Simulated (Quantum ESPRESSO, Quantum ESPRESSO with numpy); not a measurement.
## What limits the mobility in KCl

Wanted: Fröhlich constants, polaron energies and a first estimate of mobilities in KCl. The cell was relaxed beforehand at this level; its volume lies 15.1 % under that of the starting entry.

Main program and level: Quantum ESPRESSO 7.5; DFT LDA, scalar-relativistic, plane waves, PseudoDojo stringent norm-conserving pseudopotentials.

## (1) The starting structure

Symmetry: Pm-3m, No. 221, cubic system. Conventional cell: a = 3.635 Å, b = 3.635 Å, c = 3.635 Å, α = 90.00°, β = 90.00°, γ = 90.00°. Nearest to K lie 8 Cl at 3.15 Å. Nearest to Cl lie 8 K at 3.15 Å. Farther neighbours and most contacts between anions are not listed.

## (2) Ground state

The self-consistent density of the unstrained cell, on which its band runs build.

Contents of scf.in:

```
&control
   calculation = 'scf'
   prefix = 'x'
   outdir = './tmp'
   pseudo_dir = './pseudo'
   tprnfor = .true.
   tstress = .true.
/
&system
   ibrav = 0
   nat = 2
   ntyp = 2
   ecutwfc = 72.0
   occupations = 'fixed'
   nbnd = 10
/
&electrons
   conv_thr = 1.0d-12
   mixing_beta = 0.7
   electron_maxstep = 100
/
ATOMIC_SPECIES
 K      39.0983  K.upf
 Cl     35.4500  Cl.upf
CELL_PARAMETERS angstrom
     3.635377841    0.000000000    0.000000000
     0.000000000    3.635377841    0.000000000
     0.000000000    0.000000000    3.635377841
ATOMIC_POSITIONS crystal
 K      0.000000000   0.000000000   0.000000000
 Cl     0.500000000   0.500000000   0.500000000
K_POINTS automatic
 6 6 6 0 0 0
```

Launch:

```
> OMP_NUM_THREADS=1 mpirun -n 4 pw.x -nk 4 -in scf.in > scf.out
```

The log of the run:

```text
Program PWSCF v.7.5

     This program is part of the open-source Quantum ESPRESSO suite
     for quantum simulation of materials; please cite
         "P. Giannozzi et al., J. Phys.:Condens. Matter 21 395502 (2009);
         "P. Giannozzi et al., J. Phys.:Condens. Matter 29 465901 (2017);
         "P. Giannozzi et al., J. Chem. Phys. 152 154105 (2020);
     in publications or presentations arising from this work. More details at

     Message from routine setup:
[...]
Total force =     0.000000     Total SCF correction =     0.000000

     Computing stress (Cartesian axis) and pressure

          total   stress  (Ry/bohr**3)                   (kbar)     P=       -0.05
  -0.00000037   0.00000000   0.00000000           -0.05        0.00        0.00
   0.00000000  -0.00000037   0.00000000            0.00       -0.05        0.00
   0.00000000   0.00000000  -0.00000037            0.00        0.00       -0.05

     Writing all to output data dir ./tmp/x.save/ :
     XML data file, charge density, pseudopotentials, collected wavefunctions

   JOB DONE.
[key lines of the parts left out:]
!    total energy              =     -92.92878763 Ry
convergence has been achieved in  10 iterations
```

Elapsed: 3.3 s, on 4 MPI ranks of Arm Neoverse V2, shared host; peak memory 0.09 GiB.

A gap read on the k-mesh alone can miss the band edges.

This step gave:

- free energy: -1264.3606 eV
- energy per atom: -632.1803 eV
- volume per atom: 24.02 Å³
- pressure: -0.005 GPa
- gap on the ground-state mesh: 5.125 eV

At this level the gap is 5.13 eV on the k-mesh of the self-consistent run, which can miss the band edges.

## (3) Effective masses

The curvature is taken from levels at small steps around each extremum, in 13 directions and at two step lengths.

Contents of bands.in:

```
&control
  verbosity = 'high'
   calculation = 'bands'
   prefix = 'x'
   outdir = './tmp'
   pseudo_dir = './pseudo'
/
&system
  nbnd = 16
   ibrav = 0
   nat = 2
   ntyp = 2
   ecutwfc = 72.0
   occupations = 'fixed'
/
&electrons
  diago_full_acc = .true.
  diago_thr_init = 1.0d-9
   conv_thr = 1.0d-12
   mixing_beta = 0.7
   electron_maxstep = 100
/
ATOMIC_SPECIES
 K      39.0983  K.upf
 Cl     35.4500  Cl.upf
CELL_PARAMETERS angstrom
     3.635377841    0.000000000    0.000000000
     0.000000000    3.635377841    0.000000000
     0.000000000    0.000000000    3.635377841
ATOMIC_POSITIONS crystal
 K      0.000000000   0.000000000   0.000000000
 Cl     0.500000000   0.500000000   0.500000000
K_POINTS crystal
 212
   0.000000000  0.000000000  0.000000000 1
   0.004628707  0.000000000  0.000000000 1
   0.000000000  0.004628707  0.000000000 1
   0.000000000  0.000000000  0.004628707 1
   0.003272990  0.003272990  0.000000000 1
   0.003272990 -0.003272990  0.000000000 1
   0.003272990  0.000000000  0.003272990 1
   0.003272990  0.000000000 -0.003272990 1
      [... 204 more points cut here ...]
```

Launch:

```
> OMP_NUM_THREADS=1 mpirun -n 4 pw.x -nk 4 -in bands.in > bands.out
```

The log of the run:

```text
[banner, memory and clock lines left out]
Program PWSCF v.7.5

     Atomic positions and unit cell read from directory:
     ./tmp/x.save/

     Message from routine setup:
     using ibrav=0 with symmetry is DISCOURAGED, use correct ibrav instead

     G-vector sticks info

     bravais-lattice index     =            0
     lattice parameter (alat)  =       6.8699  a.u.
     unit-cell volume          =     324.2241 (a.u.)^3
     number of atoms/cell      =            2
     number of atomic types    =            2
     number of electrons       =        16.00
[...]
k = 0.0046 0.0000 0.0000 (  3399 PWs)   bands (ev):

   -24.1390  -9.4914  -7.6755  -7.6755  -7.6755   3.1254   3.1260   3.1260
[...]
k = 0.0000 0.0046 0.0000 (  3399 PWs)   bands (ev):

[...]
k = 0.0000 0.0000 0.0046 (  3399 PWs)   bands (ev):

[...]
[... levels at further points cut ...]
          k = 0.0100-0.0100-0.0100 (  3359 PWs)   bands (ev):

   -24.1389  -9.4920  -7.6759  -7.6759  -7.6740   3.1207   3.1241   3.1241
     8.4989   9.3969   9.3969  14.1718  14.1718  14.1806  17.2265  17.2265

     XML data file, pseudopotentials, collected wavefunctions
```

Wall time 24 s (4 MPI ranks); peak memory 0.09 GiB.

Numbers from this step:

* gap: 5.125 eV
* least direct gap at the extrema: 5.364 eV

Principal masses from central differences at 0.008 and 0.03 1/Å; none where several bands meet, where no mass tensor could be fitted or where the gap at the point is too small for a parabola; 0.04 and 0.08 1/Å away from Γ, extrapolated to zero step, since the plane-wave count jumps with k. Band extrema:

| band | point | k1 | k2 | k3 | valleys in the zone | degeneracy | E - E_VBM (eV) | direct gap there (eV) | m1 (m_e) | m2 (m_e) | m3 (m_e) | DOS mass of one valley (m_e) | conductivity mass (m_e) | non-parabolicity (1/eV) |
| --- | --- | --- | --- | --- | --- | --- | --- | --- | --- | --- | --- | --- | --- | --- |
| conduction | Γ | 0 | 0 | 0 | 1 | 1 | 5.125 | 5.364 | 0.368 | 0.368 | 0.368 | 0.368 | 0.368 | - |
| conduction | M | 0 | 0.5 | 0.5 | 3 | 1 | 5.877 | 5.877 | 0.525 | 0.578 | 0.578 | 0.56 | 0.559 | - |
| valence | M | 0 | 0.5 | 0.5 | 3 | 1 | 0 | 5.877 | 0.478 | 3.4 | 3.4 | 1.77 | 1.12 | - |
| valence | Γ | 0 | 0 | 0 | 1 | 3 | -0.2384 | 5.364 | - | - | - | - | - | - |

The refined gap is 5.125 eV, within a few meV of the value on the ground-state mesh.

## (4) Deformation potentials

Levels of different cells share no zero. Differences between bands need none; single edges are taken against the potential at the nuclei and a deep semicore band.

This step: DFT LDA, scalar-relativistic, plane waves, PseudoDojo stringent norm-conserving pseudopotentials (Quantum ESPRESSO with numpy post-processing).

This step gave:

```yaml
bulk_modulus: 29.2 GPa
conduction_volume_potential: -4.139 eV, from the deepest semicore band
valence_volume_potential: 1.219 eV, from the deepest semicore band
c11: 63.5 GPa
c12: 12 GPa
c44: 11.6 GPa
effective_acoustic_potentials: 4.14 eV, electrons, as the scattering model takes them: the volume part, with a shear part where a uniaxial potential or b and d were obtained; below cubic symmetry the r.m.s. over the strain directions that were run, each counted once
volume_deformation_potential_of_the_gap: -5.358 eV, dE_gap/dlnV
pressure_coefficient_of_the_gap: 183.2 meV/GPa
```

Central differences at +-0.01; hydro per unit volume strain; trig: xy = yz = xz; mean over a degenerate set; potential at the nuclei: smooth potential under a Gaussian of 0.2 Å, mean over atoms; neither reference gives absolute potentials. Deformation, by row:

| strain | band | point | kx (Å⁻¹) | ky (Å⁻¹) | kz (Å⁻¹) | dE/d(strain), from the electrostatic potential at the nuclei (eV) | the same from the deepest semicore band (eV) | lowest branch less the mean (eV) | highest branch less the mean (eV) |
| --- | --- | --- | --- | --- | --- | --- | --- | --- | --- |
| hydro | conduction | Γ | 0 | 0 | 0 | -4.888 | -4.139 | - | - |
| hydro | valence | M | 0 | -0.864 | -0.864 | 0.47 | 1.219 | - | - |
| zz | conduction | Γ | 0 | 0 | 0 | -4.873 | -4.123 | - | - |
| zz | valence | M | 0 | -0.864 | -0.864 | 2.237 | 2.986 | - | - |
| zz | valence | M | -0.864 | -0.864 | 0 | -3.067 | -2.318 | - | - |
| trig | conduction | Γ | 0 | 0 | 0 | 0.034 | 0.033 | - | - |
| trig | valence | M | 0 | -0.864 | -0.864 | -0.001 | -0.002 | - | - |

One per cent more volume, by uniform scaling, moves the gap of 5.13 eV by -54 meV.

## (5) Linear response at Γ

Polar scattering is set by the two dielectric constants and the longitudinal optical modes, which linear response at the zone centre gives.

This step: DFT LDA, scalar-relativistic, plane waves, PseudoDojo stringent norm-conserving pseudopotentials (Quantum ESPRESSO 7.5).

Contents of ph.in:

```
phonons
&inputph
   prefix = 'x'
   outdir = './tmp'
   fildyn = 'g.dyn'
   tr2_ph = 1.0d-16
   epsil = .true.
/
0.000000000 0.000000000 0.000000000
```

scf.in is that of step 2.

Launch:

```
> OMP_NUM_THREADS=1 mpirun -n 4 ph.x -nk 4 -in ph.in > ph.out
```

The log of the run:

```text
[banner, memory and clock lines left out]
Program PHONON v.7.5

     ./tmp/x.save/

     IMPORTANT: XC functional enforced from input :
     Exchange-correlation= PW
                           (   1   4   0   0   0   0   0)
     Any further DFT definition will be discarded
     Please, verify this is what you really want

     G-vector sticks info

     Reading collected, re-writing distributed wavefunctions in ./tmp/

     Number and degeneracy of irreps per q-point
       N         xq(1)         xq(2)         xq(3)   N irreps
[...]
freq (    1) =       0.120759 [THz] =       4.028087 [cm-1]
     freq (    2) =       0.120759 [THz] =       4.028087 [cm-1]
     freq (    3) =       0.120759 [THz] =       4.028087 [cm-1]
     freq (    4) =       4.081979 [THz] =     136.160173 [cm-1]
     freq (    5) =       4.081979 [THz] =     136.160173 [cm-1]
     freq (    6) =       4.081979 [THz] =     136.160173 [cm-1]
 **************************************************************************

     Mode symmetry, O_h (m-3m)  point group:

     freq (   1-   3) =          4.0  [cm-1]   --> T_1u G_15  G_4- I
     freq (   4-   6) =        136.2  [cm-1]   --> T_1u G_15  G_4- I
```

It took 42 s on 4 MPI ranks; peak memory 0.27 GiB.

This step gave:

| Quantity | Value |
| --- | --- |
| Γ frequencies | 4.03, 4.03, 4.03, 136.2, 136.2, 136.2 cm⁻¹ (negative: imaginary), no sum rule, no LO-TO term |
| Γ symmetry | T_1u G_15 G_4- I, T_1u G_15 G_4- I, T_1u G_15 G_4- I, T_1u G_15 G_4- I, T_1u G_15 G_4- I, T_1u G_15 G_4- I |

ε∞:

```
2.84 0.00 0.00
0.00 2.84 0.00
0.00 0.00 2.84
```

Born charge (rows field, columns displacement), before the sum rule (e), principal values of the symmetric part by kind of site:

| atom | atoms with these values | low | middle | high | mean |
| --- | --- | --- | --- | --- | --- |
| K1 | 1 | 1.19 | 1.19 | 1.19 | 1.19 |
| Cl2 | 1 | -1.19 | -1.19 | -1.19 | -1.19 |

In full for K1:

```
1.19 0.00 0.00
0.00 1.19 0.00
0.00 0.00 1.19
```

Normalised displacements of the dynamical-matrix file; no sum rule. The modes at Γ (shares of kinetic energy by element, %):

| mode | frequency (cm⁻¹) | symmetry | K % | Cl % |
| --- | --- | --- | --- | --- |
| 1 | 4.0 | T_1u G_15 G_4- I | 52 | 48 |
| 2 | 4.0 | T_1u G_15 G_4- I | 52 | 48 |
| 3 | 4.0 | T_1u G_15 G_4- I | 52 | 48 |
| 4 | 136.2 | T_1u G_15 G_4- I | 48 | 52 |
| 5 | 136.2 | T_1u G_15 G_4- I | 48 | 52 |
| 6 | 136.2 | T_1u G_15 G_4- I | 48 | 52 |

Displacements in mode 4 (136.2 cm⁻¹), the largest set to 1:
```
K1   0.00  0.00 -0.91
Cl2  0.00  0.00  1.00
```

The ε∞ is isotropic, 2.84. Mean Born charge (rows field, columns displacement), before the sum rule: K1 1.19, Cl2 -1.19 e.

## (6) dynmat.x

The dynamical matrix is diagonalised with the sum rule, and the modes' dipoles give the ionic part of the static constant.

Contents of dynmat.in:

```
&input
   fildyn = 'g.dyn'
   asr = 'simple'
   fileig = 'dynmat.eig'
   lperm = .true.
/
```

Launch:

```
> dynmat.x -in dynmat.in > dynmat.out
```

The log of the run:

```text
[banner, memory and clock lines left out]
Program DYNMAT v.7.5

     Reading Dynamical Matrix from file g.dyn
     ...Force constants read
     ...epsilon and Z* read
     A direction for q was not specified:TO-LO splitting will be absent

     Polarizability (A^3 units)
     multiply by 0.620444 for Clausius-Mossotti correction
         7.016706    0.000000    0.000000
         0.000000    7.016706    0.000000
         0.000000    0.000000    7.016706

     IR activities are in (D/A)^2/amu units

# mode   [cm-1]    [THz]      IR
    1     -0.00   -0.0000    0.0000
    2     -0.00   -0.0000    0.0000
    3     -0.00   -0.0000    0.0000
    4    136.10    4.0801    1.7482
    5    136.10    4.0801    1.7482
    6    136.10    4.0801    1.7482

Electronic dielectric permittivity tensor (relative, adimensional)
[...]
... with zone-center polar mode contributions
[...]
-0.000000    7.024883    0.000000
        -0.000000    0.000000    7.024883
```

The job ended after 0.46 s (1 thread; peak memory 0.27 GiB).

Numbers from this step:

```
frequencies : 0, 0, 0, 136.1, 136.1, 136.1 cm⁻¹
```

Unit eigenvectors of the mass-weighted matrix after the sum rule; no LO-TO term. The modes at Γ (shares of kinetic energy by element, %):

| mode | frequency (cm⁻¹) | symmetry | K % | Cl % |
| --- | --- | --- | --- | --- |
| 1 | 0.0 | T_1u G_15 G_4- I | 52 | 48 |
| 2 | 0.0 | T_1u G_15 G_4- I | 52 | 48 |
| 3 | 0.0 | T_1u G_15 G_4- I | 52 | 48 |
| 4 | 136.1 | T_1u G_15 G_4- I | 48 | 52 |
| 5 | 136.1 | T_1u G_15 G_4- I | 48 | 52 |
| 6 | 136.1 | T_1u G_15 G_4- I | 48 | 52 |

Each mode apart, no LO-TO term. Lines of the infrared spectrum (strongest = 100):

| position (cm⁻¹) | lines merged | label | IR intensity, relative |
| --- | --- | --- | --- |
| 136 | 3 | T_1u G_15 G_4- I | 100 |

ε₀ (ions relaxed, fixed cell):

```
7.02 0.00 0.00
0.00 7.02 0.00
0.00 0.00 7.02
```

The highest mode in this list at Γ, 136.1 cm⁻¹, has its largest share on Cl (52 % of the kinetic energy). The strongest infrared line lies at 136 cm⁻¹ (T_1u G_15 G_4- I).

## (7) Zone-centre modes with the field of longitudinal waves

Contents of dynmat.in:

```
&input
   fildyn = 'g.dyn'
   asr = 'simple'
   fileig = 'dynmat.eig'
   q(1) = 1.0
   q(2) = 0.0
   q(3) = 0.0
/
```

Launch:

```
> dynmat.x -in dynmat.in > dynmat.out
```

The log of the run:

```text
[banner, memory and clock lines left out]
Program DYNMAT v.7.5

     Reading Dynamical Matrix from file g.dyn
     ...Force constants read
     ...epsilon and Z* read

     Polarizability (A^3 units)
     multiply by 0.620444 for Clausius-Mossotti correction
         7.016706    0.000000    0.000000
         0.000000    7.016706    0.000000
         0.000000    0.000000    7.016706

     IR activities are in (D/A)^2/amu units

# mode   [cm-1]    [THz]      IR
    1     -0.00   -0.0000    0.0000
    2     -0.00   -0.0000    0.0000
    3      0.00    0.0000    0.0000
    4    136.10    4.0801    1.7482
    5    136.10    4.0801    1.7482
    6    214.23    6.4224    1.7482
```

Run time: 0.46 s. Hardware: 1 thread; peak memory 0.27 GiB.

Numbers from this step:

```yaml
frequencies: 0, 0, 0, 136.1, 136.1, 214.2 cm⁻¹
```

## (8) Polaron and mobility models

The masses and dielectric data now enter closed formulas: Feynman's polaron for polar coupling, and, with the potentials and the stiffness, relaxation times for acoustic, polar and impurity scattering.

This step: DFT LDA, scalar-relativistic, plane waves, PseudoDojo stringent norm-conserving pseudopotentials (Quantum ESPRESSO with numpy post-processing).

This step gave:

```yaml
electron_hydrogenic_level: 102 meV, effective-mass donor or acceptor, conductivity mass and static constant
electron_bohr_radius: 10.1 Å
```

Parabolic valleys; elastic rates added, polar scattering with in-scattering (Rode's ladder). Electrons at 300 K, model:

| n = N_ionised (cm^-3) | mobility (cm²/Vs) | \|S\| (uV/K) | conductivity (S/cm) | power factor (uW/cm K²) |
| --- | --- | --- | --- | --- |
| 1.00e15 | 38.2 | 946 | 0.00612 | 0.00547 |
| 1.00e16 | 37.9 | 748 | 0.0607 | 0.034 |
| 1.00e17 | 36.5 | 554 | 0.585 | 0.179 |
| 1.00e18 | 33.1 | 366 | 5.3 | 0.709 |
| 1.00e19 | 31.2 | 189 | 49.9 | 1.78 |
| 1.00e20 | 35.7 | 60 | 571 | 2.05 |

Isotropic Froehlich model, one effective LO mode; binding, v, w, mass and radius near 0 K, while the mobility takes v and w at 300 K. Polarons, by row:

| carrier | Froehlich alpha | alpha hw (meV) | Feynman binding energy (meV) | v | w | model mass v²/w² (band masses) | radius (Å) | Hellwarth mobility at 300 K (cm²/Vs) |
| --- | --- | --- | --- | --- | --- | --- | --- | --- |
| electron | 2.89 | 76.7 | 80.4 | 3.36 | 2.52 | 1.77 | 28.3 | 20.1 |
| hole | 6.33 | 168 | 192 | 5.04 | 1.73 | 8.52 | 7.4 | 1.2 |

300 K, model. Mobility, electron, mobility against carriers:

| carriers (cm^-3) | mobility, electron, mobility (cm²/Vs) |
| --- | --- |
| 1.0e15 | 38.2 |
| 1.0e16 | 37.9 |
| 1.0e17 | 36.5 |
| 1.0e18 | 33.1 |
| 1.0e19 | 31.2 |
| 1.0e20 | 35.7 |

Models at n = N_ionised = 1e16 cm^-3; no intervalley or optical deformation scattering. Electron mobility against temperature; values in cm²/Vs:

| temperature (K) | Hellwarth polaron | acoustic | polar optical | impurity | total |
| --- | --- | --- | --- | --- | --- |
| 100 | 86.7 | 11700 | 446 | 5450 | 353 |
| 150 | 40.3 | 6390 | 132 | 8580 | 122 |
| 200 | 28.2 | 4150 | 70.7 | 12000 | 67.6 |
| 300 | 20.1 | 2260 | 38.9 | 19500 | 37.9 |
| 400 | 17 | 1470 | 29.5 | 27800 | 28.7 |
| 500 | 15.2 | 1050 | 25 | 36700 | 24.3 |
| 700 | 13.1 | 634 | 20.5 | 56100 | 19.6 |

Models at n = N_ionised = 1e16 cm^-3; no intervalley or optical deformation scattering. The hole mobility, Hellwarth polaron by temperature:

| temperature (K) | hole mobility, Hellwarth polaron (cm²/Vs) |
| --- | --- |
| 100 | 5.36 |
| 150 | 2.2 |
| 200 | 1.52 |
| 300 | 1.2 |
| 400 | 1.14 |
| 500 | 1.12 |
| 700 | 1.1 |

Formulas: α = (e²/4πε₀ħ)(1/ε∞ − 1/ε₀)√(m/2ħω) with the density-of-states mass of one valley; Feynman's variational v and w at temperature (Ōsaka), with Hellwarth's mobility on the conductivity mass; acoustic rate ∝ D² kT g(E)/C; Brooks–Herring impurities; elastic rates added at each energy, and the polar term solved with its in-scattering on Rode's ladder of energies E ± ħω; hydrogenic level 13.6 eV · m/ε₀² on the conductivity mass. The relaxation-time rows were computed again from the same inputs, since a first pass had left out the in-scattering and read low.

The models took:

| Property | Result |
| --- | --- |
| masses from | DFT LDA, scalar-relativistic, plane waves, PseudoDojo stringent norm-conserving pseudopotentials  |
| coupling from | DFT LDA, scalar-relativistic, plane waves, PseudoDojo stringent norm-conserving pseudopotentials  |
| ε∞ | 2.835  |
| ε static | 7.025  |
| LO energy | 26.56 meV, effective (Hellwarth-Biaggio B) |
| longitudinal modulus | 52.1 GPa |
| potential reference | deepest semicore band  |
| electron DOS mass | 0.368 m_e, one valley and band |
| electron conductivity mass | 0.368 m_e |
| electron valleys or bands | 1  |
| electron deformation potential | 4.14 eV (0.5 at least) |
| hole DOS mass | 1.77 m_e, one valley and band |
| hole conductivity mass | 1.12 m_e |
| hole valleys or bands | 3  |

## (9) Outcome

```json
{
  "electron polaron": "α = 2.89, binding 80.4 meV, Hellwarth mobility (polar modes) 20.1 cm²/Vs at 300 K",
  "hole polaron": "α = 6.33, binding 192 meV, Hellwarth mobility (polar modes) 1.2 cm²/Vs at 300 K",
  "electron mobility, model, 300 K, 1e17 cm⁻³": "36.5 cm²/Vs",
  "electron hydrogenic level": "102 meV, effective-mass donor or acceptor, conductivity mass and static constant",
  "electron bohr radius": "10.1 Å"
}
```

In words: The relaxation-time mobilities include in-scattering, computed again from the inputs after a first pass without it. The electron couples with intermediate strength, and forms a large polaron of raised mass. The hole couples strongly (α over 6): the continuum model fails near the lattice spacing, and a small polaron is likely. No relaxation-time mobility is given for the hole: its polar coupling is too strong for a scattering picture. The continuum model cannot tell whether a carrier traps itself on a few atoms, as holes do in many halides and oxides. Two models stand side by side: the polaron model dresses the carrier and counts polar modes alone, while the relaxation-time model keeps the bare mass and adds acoustic and impurity scattering, so their mobilities need not agree. Hellwarth's formula also reads low where kT is well under the phonon energy, by about 3kT/2ħω. For electrons at 300 K and 1e16 cm⁻³ the polar optical scattering limits the model's mobility. These are closed-form models on parabolic, isotropic bands, good for trends. They leave out intervalley, optical deformation and piezoelectric scattering, so where polar coupling is weak the mobilities can be several times too high, for holes up to ten times. Semilocal functionals usually give gaps that are too small, and light masses that are too light along with them.

[Launcher and loader lines and one remark on files are left out of these logs.]

[Logs are printed without paths, hosts, clocks, repeated set-up lines and the standing remarks that a program may print on its own settings, such as how far it seeks lower states.]

[Hosts, paths, dates, database ids (printed as entryN), source tags and the programs' standing remarks are cut or masked in the printed files.]
